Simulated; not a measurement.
# BaNaCeBiO6 (F-43m): the gap up the ladder of methods

Aim: the gap of BaNaCeBiO6 (F-43m) at several levels of theory on one structure, with the time that each takes.

Method: density functionals, hybrids and G0W0, plane waves, PAW.

In doubt: a part-filled 4f shell, where there is one, can sit in one of many states (step 5), so energies may not be the lowest and differences between runs may mislead; derivatives with an open 4f shell can jump between states (step 5), which bears on forces and vibrations.

### Step 1. Set-up

The structure is cubic, space group F-43m (No. 216). The conventional cell has a = 8.692 Å, b = 8.692 Å, c = 8.692 Å, α = 90.00°, β = 90.00°, γ = 90.00°. Nearest to Na lie 12 O at 3.07 Å. Nearest to Ba lie 12 O at 3.07 Å. Ce has 6 O at 2.21 Å nearest. Nearest to Bi lie 6 O at 2.13 Å. O has 1 Bi at 2.13 Å and 1 Ce at 2.21 Å and 2 Na at 3.07 Å and 2 Ba at 3.07 Å nearest. Farther neighbours and most contacts between anions are not listed.

Coordinates:

```cif
data_structure
_symmetry_space_group_name_H-M 'P 1'
_symmetry_Int_Tables_number 1
_cell_length_a 6.1462
_cell_length_b 6.1462
_cell_length_c 6.1462
_cell_angle_alpha 60.000
_cell_angle_beta 60.000
_cell_angle_gamma 60.000
_cell_volume 164.18
loop_
_atom_site_label
_atom_site_type_symbol
_atom_site_fract_x
_atom_site_fract_y
_atom_site_fract_z
_atom_site_occupancy
Na1 Na 0.25000 0.25000 0.25000 1
Ba2 Ba 0.75000 0.75000 0.75000 1
Ce3 Ce 0.50000 0.50000 0.50000 1
Bi4 Bi 0.00000 0.00000 0.00000 1
O5 O 0.75482 0.24518 0.24518 1
O6 O 0.24518 0.75482 0.75482 1
O7 O 0.75482 0.75482 0.24518 1
O8 O 0.24518 0.24518 0.75482 1
O9 O 0.24518 0.75482 0.24518 1
O10 O 0.75482 0.24518 0.75482 1
```

The cell and positions are those that the Materials Project relaxed with its own functionals (PBE, PBE+U or r2SCAN), kept fixed. At the settings of the band run the largest force is still 0.13 eV/Å. Spin-orbit coupling is left out unless a step names it.

### Step 2. LDA on the 6×6×6 mesh

This step: DFT, LDA, plane waves, PAW; PAW set soft_1.

input.yaml reads:

```yaml
crystal:
  lattice:
    - [0.0, 4.34605059, 4.34605059]
    - [4.34605059, 0.0, 4.34605059]
    - [4.34605059, 4.34605059, 0.0]
  atoms:
    - { symbol: Na, position: [0.25, 0.25, 0.25] }
    - { symbol: Ba, position: [0.75, 0.75, 0.75] }
    - { symbol: Ce, position: [0.5, 0.5, 0.5] }
    - { symbol: Bi, position: [0.0, 0.0, 0.0] }
    - { symbol: O, position: [0.75481785, 0.24518215, 0.24518215] }
    - { symbol: O, position: [0.24518215, 0.75481785, 0.75481785] }
    - { symbol: O, position: [0.75481785, 0.75481785, 0.24518215] }
    - { symbol: O, position: [0.24518215, 0.24518215, 0.75481785] }
    - { symbol: O, position: [0.24518215, 0.75481785, 0.24518215] }
    - { symbol: O, position: [0.75481785, 0.24518215, 0.75481785] }
kpoints:
  mp_grid: { grid: [6, 6, 6] }
  band_path:
    path:
      - [0.0, 0.0, 0.0]
      - [-0.5, -0.5, 0.0]
      - [-0.375, -0.375, 0.25]
      - [-0.375, 0.0, 0.375]
      - [0.0, 0.0, 0.5]
      - [-0.5, -0.25, 0.25]
    npoints: 1
hamiltonian:
  xc: lda
  pseudopotentials: { kind: paw, paw: { folder: soft_1 }, xc_functional: pbe }
scf:
  occupations: { method: fixed }
  n_extra_bands: 7
output:
  eigenvalues: true
  forces: true
  stress: true
```

The run is started by

```console
$ dft run input.yaml --threads 2 --pin off --max-ram 92160MiB --backend cuda --events-out ev --progress --plain --runs-dir out --devices 1 --max-vram 13GiB
```

Numbers of over 12 decimals in the logs are rounded to 6 here.

Output:

```text
scf.n_extra_bands = 7 over 41 filled bands (N_el = 82.0): the run solves 48 bands
GPUs: using 1 of 1 available (devices: 1).
Engine: dft, x86_64-unknown-linux-gnu
Pseudopotentials: kind: paw
Pseudopotential: Na, paw, valence charge 9, recommended cutoff 420 eV (normal), soft_1/Na.paw
Pseudopotential: Ba, paw, valence charge 10, recommended cutoff 420 eV (normal), soft_1/Ba.paw
Pseudopotential: Ce, paw, valence charge 12, recommended cutoff 420 eV (normal), soft_1/Ce.paw
Pseudopotential: Bi, paw, valence charge 15, recommended cutoff 420 eV (normal), soft_1/Bi.paw
Pseudopotential: O, paw, valence charge 6, recommended cutoff 420 eV (normal), soft_1/O.paw
Functional definition: SPW92
  exchange = slater_x
  correlation = pw_c
device memory: the entry about to start is reckoned to put 3.2 GiB on a device that reports 31.4 GiB free (of which the cap on the GPU budget leaves the run 13.0 GiB)
GPU FFT provider: cuFFT
GPU libraries: cuBLAS 13.8.2, cuFFT 12.4.0, cuSOLVER 12.3.4
Crystal: 10 atoms, lattice volume = 164.178 Å³
Basis set: ecut = 420 eV, 3143 PW (Γ)
Bands: 48, of which v1, the nominal top of the filled ones, is band 41 counted from 1 (40 counted from 0)
Symmetry: 24 space group operations
Space group: F-43m (ITA 216), of the structure as read, at distance tolerance 5.5e-5 Å
k-points: 16 of 216 (time reversal used)
Non-local potential: Na, projectors of the file, l = 0: 3, l = 1: 2, l = 2: 1
Non-local potential: Ba, projectors of the file, l = 0: 3, l = 1: 2, l = 2: 2, l = 3: 2
Non-local potential: Ce, projectors of the file, l = 0: 3, l = 1: 2, l = 2: 2, l = 3: 3
Non-local potential: Bi, projectors of the file, l = 0: 2, l = 1: 2, l = 2: 2, l = 3: 1
Non-local potential: O, projectors of the file, l = 0: 2, l = 1: 2, l = 2: 1
PAW form: soft (Blöchl's): semilocal exchange-correlation on the pseudo side does not see the compensation charge
PAW frozen core: Na, regenerated for the run's functional, and the local potential with it (the file was generated under x = pbe(κ = 0.804, μ = 0.219515), c = pbe(β = 0.066725))
PAW frozen core: Ba, regenerated for the run's functional, and the local potential with it (the file was generated under x = pbe(κ = 0.804, μ = 0.219515), c = pbe(β = 0.066725))
PAW frozen core: Ce, regenerated for the run's functional, and the local potential with it (the file was generated under x = pbe(κ = 0.804, μ = 0.219515), c = pbe(β = 0.066725))
PAW frozen core: Bi, regenerated for the run's functional, and the local potential with it (the file was generated under x = pbe(κ = 0.804, μ = 0.219515), c = pbe(β = 0.066725))
PAW frozen core: O, regenerated for the run's functional, and the local potential with it (the file was generated under x = pbe(κ = 0.804, μ = 0.219515), c = pbe(β = 0.066725))
PAW one-centre angular grid: Na, 110 points (default); XC on 64 Gauss nodes
PAW one-centre angular grid: Ba, 194 points (default); XC on 64 Gauss nodes
PAW one-centre angular grid: Ce, 590 points (default); XC on 64 Gauss nodes
PAW one-centre angular grid: Bi, 590 points (default); XC on 64 Gauss nodes
PAW one-centre angular grid: O, 110 points (default); XC on 64 Gauss nodes
Initial density: superposition of atomic densities (chi_scale 0.1, normalization cell, long waves kept (reshape's long-wave potential 0.01 eV rms))
Initial wavefunctions: pseudopotential atomic-orbital guess
GPU buffer pool allocated for 91125 grid points (all kernels)
GPU transforms: local potential and band sums: pruned to the plane-wave sphere, on 45×45×45
Functional: x = slater, c = lda
SCF iter   1: F=—  HF=-29077.394140 eV  |F-HF|=—  |Δ(HF+E_count)|=         —  Δρ=3.06e-1  dr2=2.60e2  ethr=3.10e-3  ⟨swp⟩=4.2  Hψ=2771  notcnv=0  defer=35
preconditioner: auto → Resta (q_TF=auto, 2.430 Å⁻¹)  ε∞=6.6  [insulator: Δε(μ)=0.000 eV  Ē_g=10.633 eV  n_scr=50 (ndim 8)  ℏωp=25.3 eV  f_vac=0.000  ε∞_Penn≈6.6]
SCF iter   2: F=—  HF=-29110.782485 eV  |F-HF|=—  |Δ(HF+E_count)|=    3.34e1  Δρ=2.24e-1  dr2=9.15e1  ethr=3.10e-3  ⟨swp⟩=5.4  Hψ=2824  notcnv=0  defer=75
SCF iter   3: F=—  HF=-29085.032869 eV  |F-HF|=—  |Δ(HF+E_count)|=    2.57e1  Δρ=1.30e-1  dr2=3.34e1  ethr=3.10e-3  ⟨swp⟩=3.7  Hψ=2041  notcnv=0  defer=73
SCF iter   4: F=—  HF=-29072.353448 eV  |F-HF|=—  |Δ(HF+E_count)|=    1.27e1  Δρ=6.45e-2  dr2=8.23e0  ethr=3.10e-3  ⟨swp⟩=4.2  Hψ=1807  notcnv=0  defer=61
SCF iter   5: F=—  HF=-29072.179339 eV  |F-HF|=—  |Δ(HF+E_count)|=   1.74e-1  Δρ=2.04e-1  dr2=9.78e1  ethr=3.10e-3  ⟨swp⟩=3.9  Hψ=1758  notcnv=0  defer=52  recentre
SCF iter   6: F=—  HF=-29073.701861 eV  |F-HF|=—  |Δ(HF+E_count)|=    1.52e0  Δρ=6.86e-2  dr2=1.08e1  ethr=3.10e-3  ⟨swp⟩=4.2  Hψ=2561  notcnv=0  defer=78
SCF iter   7: F=—  HF=-29071.856952 eV  |F-HF|=—  |Δ(HF+E_count)|=    1.84e0  Δρ=5.36e-2  dr2=6.77e0  ethr=3.10e-3  ⟨swp⟩=3.9  Hψ=1889  notcnv=0  defer=64
SCF iter   8: F=—  HF=-29070.163814 eV  |F-HF|=—  |Δ(HF+E_count)|=    1.69e0  Δρ=2.33e-2  dr2=1.26e0  ethr=3.10e-3  ⟨swp⟩=3.7  Hψ=2265  notcnv=0  defer=72
SCF iter   9: F=—  HF=-29069.970040 eV  |F-HF|=—  |Δ(HF+E_count)|=   1.94e-1  Δρ=1.04e-2  dr2=2.46e-1  ethr=1.53e-3  ⟨swp⟩=3.4  Hψ=977  notcnv=0  defer=53
SCF iter  10: F=—  HF=-29069.934756 eV  |F-HF|=—  |Δ(HF+E_count)|=   3.53e-2  Δρ=2.21e-3  dr2=1.17e-2  ethr=3.00e-4  ⟨swp⟩=2.8  Hψ=1020  notcnv=0  defer=57
SCF iter  11: F=—  HF=-29069.935826 eV  |F-HF|=—  |Δ(HF+E_count)|=   1.07e-3  Δρ=2.57e-3  dr2=1.54e-2  ethr=1.43e-5  ⟨swp⟩=2.8  Hψ=944  notcnv=0  defer=76
SCF iter  12: F=—  HF=-29069.933823 eV  |F-HF|=—  |Δ(HF+E_count)|=   2.00e-3  Δρ=6.43e-4  dr2=9.98e-4  ethr=1.43e-5  ⟨swp⟩=3.6  Hψ=1516  notcnv=0  defer=80
SCF iter  13: F=—  HF=-29069.933600 eV  |F-HF|=—  |Δ(HF+E_count)|=   2.23e-4  Δρ=2.16e-4  dr2=1.10e-4  ethr=1.22e-6  ⟨swp⟩=2.8  Hψ=1062  notcnv=0  defer=77
SCF iter  14: F=—  HF=-29069.933591 eV  |F-HF|=—  |Δ(HF+E_count)|=   8.73e-6  Δρ=1.63e-4  dr2=6.49e-5  ethr=1.34e-7  ⟨swp⟩=1.2  Hψ=743  notcnv=0  defer=63
SCF iter  15: F=—  HF=-29069.933762 eV  |F-HF|=—  |Δ(HF+E_count)|=   1.71e-4  Δρ=1.49e-5  dr2=3.91e-7  ethr=7.92e-8  ⟨swp⟩=2.3  Hψ=919  notcnv=0  defer=71
SCF iter  16: F=-29069.933762 eV  HF=-29069.933762 eV  |F-HF|=5.10e-9  |Δ(HF+E_count)|=   7.60e-8  Δρ=1.94e-6  dr2=7.72e-9  ethr=1.22e-10  ⟨swp⟩=12.9  Hψ=4040  notcnv=0
SCF 1 converged in 16 iterations: F = -29069.933762 eV  dr2 = 7.72e-9
[...]
device memory: the entry about to start is reckoned to put 2.3 GiB on a device that reports 31.6 GiB free (of which the cap on the GPU budget leaves the run 13.0 GiB)
NSCF: frozen V_eff on 6 k-points
SCF converged after 16 iterations
Free energy (F): -29069.933762 eV
Harris-Foulkes:  -29069.933762 eV  (|F-HF|=5.10e-9)
Internal energy: -29069.933762 eV  (E = F + TS)
E sigma→0 (E₀):  -29069.933762 eV
Fermi energy:    6.728238 eV
--- Per-component energies (eV) ---
  E_band       = -424.137931
  E_kinetic    = 1763.612943
  E_local      = -5711.054995  (includes V_loc(G=0)·N_el)
  E_nonlocal   = 1218.983141
  E_hartree    = 2058.586992
  E_xc         = -948.360304
  E_vxc        = -1018.550201  (∫ρ·V_xc dr)
  E_paw        = -21963.399780  (= ΣΔE_a)
  E_vpaw       = -794.305447  (= ΣTr[D̂ρ^β])
  E_aug_tail   = 0.004991  (compensation charges beyond the density's cutoff)
  E_ewald      = -5489.741393
  E_core_change = 1.434644  (= ΣΔE_core)
  E_smearing   = -0.000000  (= −TS)
  E_closure    = -0.000000  (closes the sum)
  Σ components = -29069.933762   (vs F -29069.933762, Δ=0.00e0)
--- Forces (eV/Å), atoms counted from 1 ---
  atom   1  Na     0.00000000    -0.00000000     0.00000000
  atom   2  Ba     0.00000000    -0.00000000    -0.00000000
  atom   3  Ce    -0.00000000     0.00000000    -0.00000000
  atom   4  Bi     0.00000000    -0.00000000     0.00000000
  atom   5  O     -0.17195287     0.00000000     0.00000000
  atom   6  O      0.17195287    -0.00000000     0.00000000
  atom   7  O      0.00000000    -0.00000000     0.17195287
  atom   8  O     -0.00000000     0.00000000    -0.17195287
  atom   9  O     -0.00000000    -0.17195287     0.00000000
  atom  10  O      0.00000000     0.17195287    -0.00000000
  max |Σ_I F_I| component: 9.14e-17 eV/Å
--- Stress (GPa, compression-positive) ---
       -7.972636       0.000000      -0.000000
        0.000000      -7.972636       0.000000
       -0.000000       0.000000      -7.972636
  P = ⅓ Tr σ = -7.9726 GPa (-79.726 kbar)
--- Band table (eV; the first three rows and the last of 16) ---
  k-point 0: bands = [... 37 lower, 5.7165, 6.7282, 6.7282, 6.7282, 8.7951, 8.8487, 9.0924, 9.0924, ... 3 higher]
  k-point 1: bands = [... 37 lower, 5.7681, 6.6437, 6.6437, 6.6545, 8.7022, 8.7986, 9.0819, 9.0819, ... 3 higher]
  k-point 2: bands = [... 37 lower, 5.9149, 6.4737, 6.4853, 6.4853, 8.5760, 8.8039, 9.0644, 9.0644, ... 3 higher]
  k-point 15: bands = [... 37 lower, 5.8133, 5.8266, 6.1543, 6.5811, 8.4150, 8.8096, 9.0342, 9.0484, ... 3 higher]
```

It took 14 s on 1 × NVIDIA H100 80GB HBM3 (shared by 6 runs) with 2 threads of AMD EPYC 7R13 (Zen 3), shared host; peak memory 0.98 GiB.

Numbers from this step:

```yaml
pressure: -7.973 GPa
gap: 1.592 eV
valence_top_at: Γ
conduction_bottom_at: X
least_direct_gap: 1.613 eV
```

The gap is indirect, with the least direct gap 0.02 eV higher. The pressure of -8 GPa says that this functional would shrink the cell; it is kept.

### Step 3. PBEsol on the 6×6×6 mesh

This step: DFT, PBEsol, plane waves, PAW; PAW set soft_1.

Edit input.yaml of step 2 so:

```diff
@@ -28,3 +28,3 @@
 hamiltonian:
-  xc: lda
+  xc: pbesol
   pseudopotentials: { kind: paw, paw: { folder: soft_1 }, xc_functional: pbe }
```

Output:

```text
[...]
GPUs: using 1 of 1 available (devices: 1).
[...]
GPU FFT provider: cuFFT
GPU libraries: cuBLAS 13.8.2, cuFFT 12.4.0, cuSOLVER 12.3.4
Crystal: 10 atoms, lattice volume = 164.178 Å³
Basis set: ecut = 420 eV, 3143 PW (Γ), exchange–correlation on 90×90×90 points (8 copies of the dense FFT grid, shifted against one another)
Bands: 48, of which v1, the nominal top of the filled ones, is band 41 counted from 1 (40 counted from 0)
Symmetry: 24 space group operations
[...]
k-points: 16 of 216 (time reversal used)
[...]
GPU buffer pool allocated for 91125 grid points (all kernels)
[...]
SCF iter   1: F=—  HF=-29446.372208 eV  |F-HF|=—  |Δ(HF+E_count)|=         —  Δρ=2.52e-1  dr2=1.84e2  ethr=3.10e-3  ⟨swp⟩=4.1  Hψ=2679  notcnv=0  defer=37
[...]
atom   5  O     -0.13071855     0.00000000     0.00000000
  atom   6  O      0.13071855    -0.00000000     0.00000000
  atom   7  O     -0.00000000    -0.00000000     0.13071855
  atom   8  O     -0.00000000     0.00000000    -0.13071855
  atom   9  O     -0.00000000    -0.13071855     0.00000000
  atom  10  O      0.00000000     0.13071855    -0.00000000
  max |Σ_I F_I| component: 4.05e-17 eV/Å
--- Stress (GPa, compression-positive) ---
       -4.884572      -0.000000      -0.000000
       -0.000000      -4.884572       0.000000
       -0.000000       0.000000      -4.884572
  P = ⅓ Tr σ = -4.8846 GPa (-48.846 kbar)
--- Band table (eV; the first three rows and the last of 16) ---
  k-point 0: bands = [... 37 lower, 5.9681, 6.9719, 6.9719, 6.9719, 9.0762, 9.1597, 9.3740, 9.3740, ... 3 higher]
  k-point 1: bands = [... 37 lower, 6.0166, 6.8885, 6.8885, 6.8986, 8.9995, 9.0798, 9.3636, 9.3636, ... 3 higher]
  k-point 2: bands = [... 37 lower, 6.1695, 6.7181, 6.7336, 6.7336, 8.8647, 9.0841, 9.3463, 9.3463, ... 3 higher]
  k-point 15: bands = [... 37 lower, 6.0659, 6.0806, 6.4061, 6.8265, 8.7027, 9.0893, 9.3162, 9.3303, ... 3 higher]
[key lines of the parts left out:]
SCF converged after 18 iterations
Free energy (F): -29439.706163 eV
Fermi energy:    6.971942 eV
```

Elapsed: 11 s, on 1 × NVIDIA H100 80GB HBM3 (shared by 6 runs) with 2 threads; peak memory 1 GiB; 18 s of CPU time.

Numbers from this step:

```yaml
pressure: -4.885 GPa
gap: 1.639 eV
valence_top_at: Γ
conduction_bottom_at: X
least_direct_gap: 1.660 eV
```

The gap stands +0.05 eV against LDA.

### Step 4. PBE on the 6×6×6 mesh

This step: DFT, PBE, plane waves, PAW; PAW set soft_1.

Edit input.yaml of step 3 so:

```diff
@@ -20,14 +20,10 @@
     path:
-      - [0.0, 0.0, 0.0]
-      - [-0.5, -0.5, 0.0]
-      - [-0.375, -0.375, 0.25]
-      - [-0.375, 0.0, 0.375]
-      - [0.0, 0.0, 0.5]
-      - [-0.5, -0.25, 0.25]
-    npoints: 1
+      - [[0.0, 0.0, 0.0], [-0.5, -0.5, 0.0], [-0.375, -0.375, 0.25]]
+      - [[-0.375, 0.0, 0.375], [0.0, 0.0, 0.0], [0.0, 0.0, 0.5], [-0.5, -0.25, 0.25], [-0.5, -0.5, 0.0]]
+    npoints: 10
 hamiltonian:
-  xc: pbesol
-  pseudopotentials: { kind: paw, paw: { folder: soft_1 }, xc_functional: pbe }
+  xc: pbe
+  pseudopotentials: { kind: paw, paw: { folder: soft_1 } }
 scf:
-  occupations: { method: fixed }
+  occupations: { method: fermi_dirac, width: 0.02 }
   n_extra_bands: 7
@@ -37 +33,5 @@
   stress: true
+  write_density: true
+  write_potential: true
+  elf: true
+  volumetric_format: npy
```

Output:

```text
[...]
GPUs: using 1 of 1 available (devices: 1).
[...]
GPU FFT provider: cuFFT
GPU libraries: cuBLAS 13.8.2, cuFFT 12.4.0, cuSOLVER 12.3.4
Crystal: 10 atoms, lattice volume = 164.178 Å³
Basis set: ecut = 420 eV, 3143 PW (Γ), exchange–correlation on 90×90×90 points (8 copies of the dense FFT grid, shifted against one another)
[...]
k-point 0: bands = [... 37 lower, 6.1216, 7.1093, 7.1093, 7.1093, 9.2222, 9.3557, 9.5189, 9.5189, ... 3 higher]
  k-point 1: bands = [... 37 lower, 6.1700, 7.0280, 7.0280, 7.0373, 9.1727, 9.2256, 9.5089, 9.5089, ... 3 higher]
  k-point 2: bands = [... 37 lower, 6.3223, 6.8598, 6.8773, 6.8773, 9.0227, 9.2297, 9.4922, 9.4922, ... 3 higher]
  k-point 15: bands = [... 37 lower, 6.2221, 6.2352, 6.5564, 6.9670, 8.8702, 9.2346, 9.4635, 9.4770, ... 3 higher]
[key lines of the parts left out:]
SCF converged after 11 iterations
Free energy (F): -29822.318799 eV
Fermi energy:    7.964596 eV
P = ⅓ Tr σ = -0.9330 GPa (-9.330 kbar)
```

Run time: 5.4 s. Hardware: 1 × NVIDIA H100 80GB HBM3 (shared by 6 runs) with 2 threads; peak memory 1.1 GiB; 6 s of CPU time.

This step gave:

| Item | Value |
| --- | --- |
| pressure | -0.9330 GPa |
| gap | 1.684 eV |
| valence top at | Γ |
| conduction bottom at | X |
| least direct gap | 1.705 eV |

The gap stands +0.09 eV against LDA.

### Step 5. PBE+SOC on the 6×6×6 mesh

Spin-orbit coupling can split or shift the edges; a non-collinear run measures by how much.

This step: DFT, PBE with spin-orbit coupling, plane waves, PAW; PAW set soft_1.

Edit input.yaml of step 4 so:

```diff
@@ -20,11 +20,18 @@
     path:
-      - [[0.0, 0.0, 0.0], [-0.5, -0.5, 0.0], [-0.375, -0.375, 0.25]]
-      - [[-0.375, 0.0, 0.375], [0.0, 0.0, 0.0], [0.0, 0.0, 0.5], [-0.5, -0.25, 0.25], [-0.5, -0.5, 0.0]]
-    npoints: 10
+      - [0.0, 0.0, 0.0]
+      - [-0.5, -0.5, 0.0]
+      - [-0.375, -0.375, 0.25]
+      - [-0.375, 0.0, 0.375]
+      - [0.0, 0.0, 0.5]
+      - [-0.5, -0.25, 0.25]
+    npoints: 1
 hamiltonian:
   xc: pbe
-  pseudopotentials: { kind: paw, paw: { folder: soft_1 } }
+  pseudopotentials: { kind: paw_fr, paw: { folder: soft_1 } }
 scf:
-  occupations: { method: fermi_dirac, width: 0.02 }
-  n_extra_bands: 7
+  occupations: { method: fixed }
+  n_extra_bands: 14
+magnetization:
+  noncollinear: true
+  spin_orbit: true
 output:
@@ -33,5 +40 @@
   stress: true
-  write_density: true
-  write_potential: true
-  elf: true
-  volumetric_format: npy
```

Output:

```text
[...]
GPUs: using 1 of 1 available (devices: 1).
[...]
non-collinear run that drives no moment, with spin-orbit: no starting moment large enough to seed its density (crystal.atoms[].spin), no starting occupations that ask for one, no magnetisation constraint and no magnetic field, so the semilocal B_xc is pinned to zero
[...]
k-point 0: bands = [... 78 lower, 7.0986, 7.0986, 7.0986, 7.0986, 9.1482, 9.1482, 9.3771, 9.3771, ... 10 higher]
  k-point 1: bands = [... 78 lower, 7.0237, 7.0237, 7.0243, 7.0252, 9.1475, 9.1475, 9.1652, 9.1652, ... 10 higher]
  k-point 2: bands = [... 78 lower, 6.8459, 6.8459, 6.9142, 6.9154, 9.0076, 9.0076, 9.1526, 9.1526, ... 10 higher]
  k-point 15: bands = [... 78 lower, 6.5392, 6.5503, 6.9497, 6.9549, 8.8773, 8.8776, 9.1444, 9.1555, ... 10 higher]
[key lines of the parts left out:]
SCF converged after 20 iterations
Magnetization: |M| = 0.0000 μB,  M = (+0.0000, +0.0000, +0.0000) μB
Free energy (F): -29874.538265 eV
Fermi energy:    7.098598 eV
P = ⅓ Tr σ = -0.9948 GPa (-9.948 kbar)
```

It took 8.1 s on 1 × NVIDIA H100 80GB HBM3 (shared by 6 runs) with 2 threads; peak memory 1.2 GiB.

Numbers from this step:

| Item | Value |
| --- | --- |
| pressure | -0.9948 GPa |
| gap | 1.722 eV |
| valence top at | Γ |
| conduction bottom at | X |
| least direct gap | 1.748 eV |

The gap stands +0.04 eV against PBE.

[end of part 1 of 2]

[Paths, hosts, dates, memory and timing lines, banners, echoed tables and standing remarks are left out of the program output.]

[Logs are printed without paths, hosts, clocks, repeated set-up lines and the standing remarks that a program may print on its own settings, such as how far it seeks lower states.]

[Runs of the session that timed out or met a known fault of the program may be left out.]

[Cells called generated may have been cut or substituted from an entry of the Crystallography Open Database or the Materials Project.]

[Hosts, paths, dates, database ids (printed as entryN), source tags and the programs' standing remarks are cut or masked in the printed files.]
